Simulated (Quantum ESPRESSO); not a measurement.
# Monolayer T-CdCl2: surface electronic structure, part 4 of 4

Aim: the bands that angle-resolved photoemission would see on monolayer T-CdCl2, and the vacuum level. Spin–orbit coupling is left out of the bands unless a step names it.

Quantum ESPRESSO 7.5; DFT, PBEsol, plane waves, ultrasoft GBRV pseudopotentials, scalar-relativistic.

So far, gap on the k-mesh (eV): step 2 (relaxation) 3.95.

**5. Bands by layer (continued)**

A(k,E), middle over k along the path and E. Zero: valence-band maximum.

Ten even steps from '_' (0.01 eV⁻¹) to '@' (0.84 eV⁻¹), each cell a mean:
```
----==========::..________________..------::......--======--
__________....::==::__________::----::::----====--::..______
__________________::----::------..__________________________
______________________..::::..______________________________
____________________________________________________________
____________________________________________________________
____________________________________________________________
____________________________________________________________
____________________________________________________________
____________________________________________________________
......................::::::................................
----::::----------------------==----------::::::::::::::----
______....::::::--==------------------::::............______
........::::--==::..__________..::::::::------------::::....
============::..__________________..::::............::--====
----::::..........::::------::::........::::::....::::------
........::----------::::::::::------------::::::::::::......
------::::....______________________....::::----------------
____________________________________________________________
____________________________________________________________
........______________......__________......................
%%##++++==----::::::::++++++::::::::--==##%%@@@@@@@@%%##%%%%
```
Columns: k along the path (Å⁻¹) from 0 to 2.57; rows upwards: E (eV) from -5.65 to 5.41.

Peaks of A(k,E) at the labelled points: for each region the eleven nearest the zero at most, each over 6 % of that point's highest, and the highest may be left out; weight and spread sum the levels within three half widths or 0.3 eV, so near peaks share levels. Peaks of the spectral function, the first 40 of 41 rows:

```
point  weight on  E (eV)  A (1/eV)  weight near the peak  rms spread of levels (eV)
    K      total   -3.33      1.74                     1                          0
    K      total   -2.07     3.694                     3                      0.159
    K      total   -0.27     3.261                     2                          0
    K      total    5.41     1.601                     1                          0
    K        top   -3.33     0.427                 0.245                          0
    K        top   -2.07     1.079                 0.924                      0.164
    K        top   -0.27     1.011                 0.621                          0
    K        top    5.41     0.362                 0.226                          0
    K     middle   -3.33     0.402                 0.227                          0
    K     middle   -2.09     0.666                 0.433                      0.098
    K     middle   -0.27      0.41                 0.249                          0
    K     middle    5.41     0.548                 0.343                          0
    Γ      total   -2.61     1.671                     1                          0
    Γ      total   -0.63      5.08                     3                       0.01
    Γ      total   -0.01     3.649                     2                          0
    Γ      total    3.95     1.635                     1                          0
    Γ        top   -2.61     0.452                 0.268                          0
    Γ        top   -0.63     1.858                 1.094                       0.01
    Γ        top   -0.01     1.431                 0.794                          0
    Γ        top    3.95     0.403                 0.244                          0
    Γ     middle   -2.61     0.493                   0.3                          0
    Γ     middle   -0.63     0.533                 0.314                      0.011
    Γ     middle   -0.01     0.324                  0.17                          0
    Γ     middle    3.95     0.465                 0.289                          0
    M      total   -3.29     1.812                     1                          0
    M      total   -2.67     1.851                     1                          0
    M      total   -1.43     2.437                     2                      0.125
    M      total   -1.33     2.442                     2                      0.125
    M      total   -0.11     3.069                     2                      0.053
    M      total    4.81     1.614                     1                          0
    M        top   -3.29     0.457                 0.249                          0
    M        top   -2.67     0.548                 0.302                          0
    M        top   -1.45     0.754                 0.619                      0.125
    M        top   -1.33      0.75                 0.619                      0.125
    M        top   -0.09     0.991                 0.646                      0.053
    M        top    4.81     0.357                 0.221                          0
    M     middle   -3.29     0.429                 0.241                          0
    M     middle   -2.69     0.299                 0.151                          0
    M     middle   -1.29     0.344                 0.263                      0.123
    M     middle   -0.13     0.342                 0.214                      0.047
```

States with weight above 0.08 nearest the zero at K of the zone, within the window kept, -6.0 to 5.4 eV (levels that the program groups as degenerate share a row):

```
E (eV)  weight, total  weight, top  weight, middle
 -5.93           2.00         0.07            1.73
 -5.90           1.00         0.04            0.56
 -3.33           1.00         0.24            0.23
 -2.09           2.00         0.57            0.39
 -1.75           1.00         0.36            0.04
 -0.26           2.00         0.62            0.25
  5.41           1.00         0.23            0.34
```

States with weight above 0.08 nearest the zero at Γ of the zone, within the window kept, -6.0 to 5.4 eV (levels that the program groups as degenerate share a row):

```
E (eV)  weight, total  weight, top  weight, middle
 -5.94           2.00         0.04            1.65
 -2.62           1.00         0.27            0.30
 -0.64           1.00         0.31            0.18
 -0.62           2.00         0.79            0.14
  0.00           2.00         0.79            0.17
  3.95           1.00         0.24            0.29
```

States with weight above 0.08 nearest the zero at M of the zone, within the window kept, -6.0 to 5.4 eV (levels that the program groups as degenerate share a row):

```
E (eV)  weight, total  weight, top  weight, middle
 -5.82           1.00         0.00            0.90
 -5.76           1.00         0.05            0.69
 -3.29           1.00         0.25            0.24
 -2.67           1.00         0.30            0.15
 -1.51           1.00         0.32            0.11
 -1.26           1.00         0.30            0.16
 -0.15           1.00         0.28            0.16
 -0.05           1.00         0.37            0.06
  4.82           1.00         0.22            0.33
```

**6. Outcome**

- ionisation potential: 7.94 eV
- electron affinity (Kohn–Sham): 3.99 eV

**Reading.** The valence top of monolayer T-CdCl2 lies 7.94 eV below the vacuum and the lowest empty level 3.99 eV. The gap on the path is direct at Γ. The in-plane lattice is the parent's, not this functional's own, and band edges are sensitive to such strain. Spin–orbit coupling is left out, which matters for the heavy atoms here. The affinity uses the Kohn–Sham gap, which is too small, so the true affinity is lower and the true ionisation potential usually higher.

Wall times in the study that this comes from, which may hold more runs than are used here (CdCl2, 3 atoms, cutoff 544.2 eV), on shared hosts:

| program | run | level | k-mesh | hardware | wall time |
| --- | --- | --- | --- | --- | --- |
| Quantum ESPRESSO's pw.x | relaxation of atoms | PBEsol+D3(BJ) | 6×6×1 | 4 MPI ranks of Intel Xeon at 2.70GHz | 2 min |
| Quantum ESPRESSO's pw.x | SCF | PBEsol | 12×12×1 | 4 MPI ranks of Intel Xeon at 2.70GHz | 43 s |
| Quantum ESPRESSO's pp.x and average.x | post-processing | PBEsol | 12×12×1 | 1 thread of Intel Xeon at 2.70GHz | 4.5 s |
| Quantum ESPRESSO's pw.x | bands at fixed density | PBEsol | – | 4 MPI ranks of Intel Xeon at 2.70GHz | 33 s |

Each time is that of one step. Some steps read the files of earlier runs, which need not all be listed here.

[Logs are printed without paths, hosts, clocks, repeated set-up lines and the standing remarks that a program may print on its own settings, such as how far it seeks lower states.]

[Hosts, paths, dates, database ids (printed as entryN), source tags and the programs' standing remarks are cut or masked in the printed files.]

[Maps of the electrostatic potential energy from the unnamed code leave out the sawtooth potential of an applied field or a dipole correction, so their vacuum need not be flat; work functions include it.]
